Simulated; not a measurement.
# The (111) face of rock-salt CoO (slab Co5O6): surface electronic structure, part 3 of 3

Aim: the bands that angle-resolved photoemission would see on the (111) face of rock-salt CoO (slab Co5O6), and the vacuum level.

DFT, PBE+U, plane-wave PAW, default files, scalar-relativistic.

So far, work function, upper face (eV): 7.38 in steps 3, 4 and 5. Also gap on the k-mesh (eV): step 2 (the crystal that the slab is cut from) 1.21.

In doubt: warnings of the run leave room for a lower electronic state (steps 3, 4, 5, 6), so energies may not be the lowest and differences between runs may mislead.

### 6. Maps in the surface zone

Analysers record intensity over the zone at fixed energy, so the same weights are taken on a square grid of wave vectors.

input.yaml

```yaml
crystal:
  lattice:
    - [3.0143962082, 0.0, 0.0]
    - [1.5071981041, 2.6105436934, 0.0]
    - [0.0, 0.0, 25.3062209878]
  atoms:
    - { symbol: O, position: [0.6666380437, 0.6666380437, 0.7319701593] }
    - { symbol: Co, position: [0.3333167512, 0.3333167512, 0.7019025851], spin: 2.0 }
    - { symbol: O, position: [-1.26104e-05, -1.26104e-05, 0.6457274949] }
    - { symbol: Co, position: [0.6666133457, 0.6666133457, 0.5999253371], spin: 2.0 }
    - { symbol: O, position: [0.3333333333, 0.3333333333, 0.548629232] }
    - { symbol: Co, position: [0.0, 1.0, 0.5], spin: 2.0 }
    - { symbol: O, position: [0.6666666667, 0.6666666667, 0.451370768] }
    - { symbol: Co, position: [0.3333866543, 0.3333866543, 0.4000746629], spin: 2.0 }
    - { symbol: O, position: [1.26104e-05, 1.26104e-05, 0.3542725051] }
    - { symbol: Co, position: [0.6666832488, 0.6666832488, 0.2980974149], spin: 2.0 }
    - { symbol: O, position: [0.3333619563, 0.3333619563, 0.2680298407] }
magnetization:
  spin_polarized: true
kpoints:
  mp_grid: { grid: [18, 18, 1] }
scf:
  occupations: { method: fermi_dirac, width: 0.05 }
  n_extra_bands: 10
hamiltonian:
  xc: pbe
  pseudopotentials: { kind: paw }
  hubbard:
    projectors: ortho-atomic
    sites: [{ species: Co, l: d, u_eff: 3.3 }]
output:
  forces: true
  write_potential: true
  volumetric_format: []
  eigenstates:
    kpoints:
      - [0.284204, 0.0222044, 0.0]
      - [0.3557836, 0.0579942, 0.0]
      - [0.4273632, 0.093784, 0.0]
      - [0.4989428, 0.1295738, 0.0]
      - [-0.4294776, 0.1653636, 0.0]
      - [-0.357898, 0.2011534, 0.0]
      # [... 213 more points ...]
      - [-0.0715796, -0.0357898, 0.0]
      - [0.0, 0.0, 0.0]
    e_range: [-3.0, 1.5]
    unfold:
      supercell_matrix: [[1, 0, 0], [0, 1, 0], [0, 0, 1]]
      layers:
        axis: 3
        edges: [0.109966, 0.377173, 0.390855, 0.609145, 0.622826, 0.890033]
```

Launch:

```bash
$ dft run input.yaml --threads 4 --pin off --max-ram 14336MiB --backend cpu --events-out ev --progress --plain --runs-dir out
```

Elapsed: 9.3 min, on 4 threads of Arm Neoverse V2, shared host; peak memory 11 GiB.

Numbers from this step:

- free energy: -29021.5856 eV
- energy at zero smearing: -29021.5707 eV
- Fermi energy: 3.103 eV
- absolute magnetization: 13.60 μB
- work function, upper face: 7.383 eV
- work function, lower face: 7.383 eV

A(k, E = +0.00 eV), top over kx and ky. Zero: Fermi level; centre [0, 0, 0]; axes [1, 0, 0], [0, 1, 0].

Ten even steps from '0' (0.21 eV⁻¹) to '9' (3.74 eV⁻¹):
```
002555546111645555200
027568765121567865720
156468865121568864651
027568755121557865720
002555546101645555200
001125675000576521100
312221231000132122213
552110001555100011255
555520008000800025555
786572030000030275687
886465190000091564688
786572030000030275687
555520008000800025555
552110001555100011255
312221231000132122213
001125675000576521100
002555546101645555200
027568755121557865720
156468865121568864651
027568765121567865720
002555546111645555200
```
Columns: kx (Å⁻¹) from -1.49 to 1.49; rows upwards: ky (Å⁻¹) from -1.49 to 1.49.

A(k, E = -0.50 eV), top over kx and ky. Zero: Fermi level; centre [0, 0, 0]; axes [1, 0, 0], [0, 1, 0].

Ten even steps from '_' (0.35 eV⁻¹) to '@' (3.38 eV⁻¹):
```
==**----%%@@@@##----**----##@@@@%%----**==
==----%%%%==++@@++::**::++@@++==%%%%----==
==----%%**--==##++::##::++##==--**%%----==
==----##%%==++@@++::**::++@@++==%%##----==
==**----%%@@%%##--==**==--##%%@@%%----**==
****++::::--==----++++++----==--::::++****
------##==--------==--==--------==##------
====::::++****==++--..--++==****++::::====
%%@@%%----**==......__......==**----%%@@%%
++==%%%%----==..__..__..__..==----%%%%==++
==--**%%--::====..______..====::--%%**--==
++==%%%%----==..__..__..__..==----%%%%==++
%%@@%%----**==......__......==**----%%@@%%
====::::++****==++--..--++==****++::::====
------##==--------==--==--------==##------
****++::::--==----++++++----==--::::++****
==**----%%@@%%##--==**==--##%%@@%%----**==
==----##%%==++@@++::**::++@@++==%%##----==
==----%%**--==##++::##::++##==--**%%----==
==----%%%%==++@@++::**::++@@++==%%%%----==
==**----%%@@@@##----**----##@@@@%%----**==
```
Columns: kx (Å⁻¹) from -1.49 to 1.49; rows upwards: ky (Å⁻¹) from -1.49 to 1.49.

Levels are drawn here with a half width of 0.08 eV, so heights of A(k,E) don't compare between steps with other widths.

In the map at +0.00 eV the intensity peaks 0.45 Å⁻¹ from the map's centre (the map runs past the first zone), and 55 % of the points pass 30 % of that peak; the grid step of 0.15 Å⁻¹ is coarse against sharp contours.

### 7. Results

```yaml
work_function: 7.38 eV
co_3d_centre_of_the_filled_part_above_minus_10_ev_from_the_plotted_curve_middle: -3.68 eV
```

The Fermi level of the (111) face of rock-salt CoO (slab Co5O6) lies 7.38 eV below the vacuum. Only the strongest levels a point were stored, too few to count surface states. At 21.2 eV the valence spectrum has its highest listed peaks within 10.8 eV at 1.2 eV (O 2p), 2.5 eV (O 2p), 3.8 eV (O 2p) and 5.8 eV (O 2p). At 1486.7 eV the valence spectrum has its highest listed peaks within 13 eV at 1.4 eV (Co 3d), 2.6 eV (Co 3d), 3.6 eV (Co 3d) and 5.8 eV (Co 3d), and the deeper O 2s line at 17.7 eV is higher still. The shell named is the one with most of the intensity, cross sections included, not always the one with most states there. In the main run, from 1486.7 eV towards hard X-rays the O 2s share grows by 29 points, as its cross section falls more slowly with photon energy than those of the shells it gains on. With Coulomb interaction cut along the normal, the work function stays within 0.02 eV. The state is magnetic, reached from one typed start. Small or evenly spaced maxima in the DOS and spectra can be ripples of the k-mesh or the slab's few quantum-well levels. The metal moments are parallel here, while many such compounds order antiferromagnetically, which changes gaps and band edges. The slab's own atoms span 11.7 Å, so bulk bands appear as a few quantum-well levels, and states of the two faces can mix.

[Logs are printed without paths, hosts, clocks, repeated set-up lines and the standing remarks that a program may print on its own settings, such as how far it seeks lower states.]

[Hosts, paths, dates, database ids (printed as entryN), source tags and the programs' standing remarks are cut or masked in the printed files.]

[Maps of the electrostatic potential energy from the program leave out the sawtooth potential of an applied field or a dipole correction, so their vacuum need not be flat; work functions include it.]
